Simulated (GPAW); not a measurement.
## How the form of the self-energy moves the gap of H6PbCNCl3 (Pm)

Wanted: the gap of H6PbCNCl3 (Pm) under several approximations, with cost.

Method: LDA and many-body steps on it, plane waves, in GPAW 26.7.0.

This is a report of a sequence of runs, with most program output left out.

## (1) Set-up

The structure is monoclinic, space group Pm (No. 6). The conventional cell has a = 5.753 Å, b = 5.765 Å, c = 5.855 Å, α = 90.00°, β = 90.03°, γ = 90.00°. H has 1 C at 1.09 Å nearest. Nearest to H lie 1 N at 1.04 Å. Nearest to Pb lie 6 Cl at 2.88 to 2.99 Å. C has 3 H at 1.09 Å and 1 N at 1.49 Å nearest. Farther neighbours and most contacts between anions are not listed.

Structure file:

```xyz
12
Lattice="5.7528 0.0000 0.0000 0.0000 5.7647 0.0000 -0.0026 0.0000 5.8552" Properties=species:S:1:pos:R:3 pbc="T T T"
H     5.0574    2.8823    4.6281
H     4.6784    1.9835    0.2775
H     4.6784    3.7812    0.2775
H     1.3187    2.0425    5.7295
H     1.3187    3.7222    5.7295
H     0.9829    2.8823    1.2671
Pb    2.7255    0.0000    2.8332
C     5.1420    2.8823    5.7196
N     0.8337    2.8823    0.2385
Cl    2.4590    0.0000    5.7121
Cl    2.4677    2.8823    3.0449
Cl    5.5896    0.0000    2.5743
```

The cell and positions are those that the Materials Project relaxed with its own functionals (PBE, PBE+U or r2SCAN), kept fixed. Spin-orbit coupling is left out unless a step names it.

## (2) Empty states on the mesh, 2×2×2 mesh, 241 bands

This step: GPAW 26.7.0; DFT, LDA, plane waves, PAW.

The sums over transitions need many empty states on a uniform mesh; this step solves for them.

Input file run.py:

```python
import json
import numpy as np
from gpaw.mpi import world
from gpaw import GPAW

calc = GPAW('gs.gpw').fixed_density(kpts={'size': (2, 2, 2), 'gamma': True},
    nbands=281,
    convergence={'bands': 241},
    txt='nscf.txt')
calc.write('full.gpw', mode='all')
res = {}
kpts = calc.get_ibz_k_points()
res['kpts'] = kpts
res['eigenvalues'] = [calc.get_eigenvalues(kpt=k) for k in range(len(kpts))]
res['n_electrons'] = calc.get_number_of_electrons()

if world.rank == 0:
    with open('result.json', 'w') as f:
        json.dump(res, f, default=lambda x: x.tolist())
```

Command:

```console
$ mpirun -n 8 gpaw python run.py
```

Wall time 1.9 min (8 MPI ranks of AMD EPYC 7R43, shared host); peak memory 2.9 GiB.

Numbers from this step:

| Item | Value |
| --- | --- |
| gap | 2.333 eV |
| k of the valence top | 0.5, 0.5, 0.5 |
| k of the conduction bottom | 0.5, 0.5, 0.5 |
| least direct gap | 2.333 eV |
| k points computed | 8 |
| lowest point of the top converged band, above the valence top | 57.7395 eV |

On this mesh the gap is 2.333 eV.

## (3) G0W0, Godby-Needs plasmon pole

G0W0 replaces the xc potential by the self-energy, built once from these orbitals. Only a window of levels is corrected, while the sums run over the empty bands that the input names.

This step: G0W0 with a vertex from the rALDA kernel on LDA, plane waves, PAW.

Input file run.py:

```python
import json
import numpy as np
from gpaw.mpi import world
from gpaw.response.g0w0 import G0W0

gw = G0W0('full.gpw',
    filename='gw',
    kpts=[0, 7],
    bands=(23, 27),
    ecut=65,
    nbands=231,
    integrate_gamma='WS',
    ppa=True,
    xc='rALDA',
    fxc_mode=None,
    fxc_modes=['GWP', 'GWS', 'GWG'],
    do_GW_too=True)
gw.calculate()
res = {mode: {k: v for k, v in r.items() if k != 'sigma_eskwn'}
       for mode, r in gw.all_results.items()}

if world.rank == 0:
    with open('result.json', 'w') as f:
        json.dump(res, f, default=lambda x: x.tolist())
```

Command:

```console
$ mpirun -n 8 gpaw python run.py
```

It took 20 min on 8 MPI ranks; peak memory 23 GiB; 2.4 h of CPU time.

This step gave:

| Property | Result |
| --- | --- |
| gap with the vertex in the polarisability | 3.661 eV |
| gap with the vertex in the self-energy | 4.041 eV |
| gap with the vertex in both | 3.954 eV |
| G0W0 gap on the points computed | 3.776 eV |
| least direct G0W0 gap on the computed points | 3.776 eV |
| Z at the valence top | 0.7985 |
| Z at the conduction bottom | 0.8235 |
| starting gap on the mesh | 2.333 eV |
| k of the valence top | 0.5, 0.5, 0.5 |
| k of the conduction bottom | 0.5, 0.5, 0.5 |

The gap on the mesh goes from 2.33 eV to 3.78 eV, a correction of +1.44 eV.

## (4) G0W0 with rALDA vertex

run.py: that of step 3 with these lines changed.

```diff
@@ -9,4 +9,4 @@
     bands=(23, 27),
-    ecut=65,
-    nbands=231,
+    ecut=39,
+    nbands=107,
     integrate_gamma='WS',
@@ -14,5 +14,3 @@
     xc='rALDA',
-    fxc_mode=None,
-    fxc_modes=['GWP', 'GWS', 'GWG'],
-    do_GW_too=True)
+    fxc_mode='GWG')
 gw.calculate()
```

Command:

```console
$ mpirun -n 8 gpaw python run.py
```

It took 5.5 min on 8 MPI ranks; peak memory 14 GiB; 36 min of CPU time.

This step gave:

```
quasiparticle gap on the points computed              : 3.852 eV
least direct quasiparticle gap on the computed points : 3.852 eV
Z at the valence top                                  : 0.8088
Z at the conduction bottom                            : 0.8352
starting gap on the mesh                              : 2.333 eV
k of the valence top                                  : 0.5, 0.5, 0.5
k of the conduction bottom                            : 0.5, 0.5, 0.5
```

Against G0W0 in GPAW (2×2×2 mesh, 231 bands, screening to 65 eV, Godby-Needs plasmon pole), the gap moves by +0.076 eV.

## (5) The runs together

Times are wall times on 8 MPI ranks of AMD EPYC 7R43, shared host, good to a factor of about two.

```
                           run   mesh  bands  screening cutoff (eV)  DFT gap (eV)  gap on the mesh (eV)  direct (eV)     time
G0W0, Godby-Needs plasmon pole  2×2×2    231                     65         2.333                 3.776        3.776   20 min
        G0W0 with rALDA vertex  2×2×2    107                     39         2.333                 3.852        3.852  5.5 min
```

## (6) Outcome

| Property | Result |
| --- | --- |
| G0W0, Godby-Needs plasmon pole | 3.776 eV |
| G0W0 with rALDA vertex | 3.852 eV |
| known limits | not at the basis limit; no spin-orbit coupling; coarse k mesh |

What this shows: G0W0 with rALDA vertex: +0.076 eV against G0W0, Godby-Needs plasmon pole, at other bands or cutoff, so not like for like. With the rALDA kernel as a vertex the gap is 3.66 eV (in the polarisability), 4.04 eV (in the self-energy) and 3.95 eV (in both), against 3.78 eV without. Bands and cutoff are finite, so the gap is not at the basis limit. The miss can reach some tenths of an eV and take either sign; the mesh is an error of its own. These stock PAW sets were not made for GW. In the G0W0 runs levels were corrected at 2 k points alone, so a gap called «on the mesh» is the least over those, and an edge elsewhere would be missed. The 2×2×2 mesh is coarse for this cell, which bears on the long-range parts of exchange and screening. Mesh or cutoff lie under what a gap needs, so these runs test behaviour and cost; their gaps are not to be quoted. Where an edge is built on 6p states of lead, bismuth or thallium, scalar-relativistic gaps usually stand too wide, by a few tenths to over one eV. The many-body steps are scalar-relativistic: spin-orbit coupling is not in them.

[Paths, hosts, dates, memory and timing lines, banners, echoed tables and standing remarks are left out of the program output.]

[Logs are printed without paths, hosts, clocks, repeated set-up lines and the standing remarks that a program may print on its own settings, such as how far it seeks lower states.]

[Runs of the session that timed out or met a known fault of the program may be left out.]

[Hosts, paths, dates, database ids (printed as entryN), source tags and the programs' standing remarks are cut or masked in the printed files.]
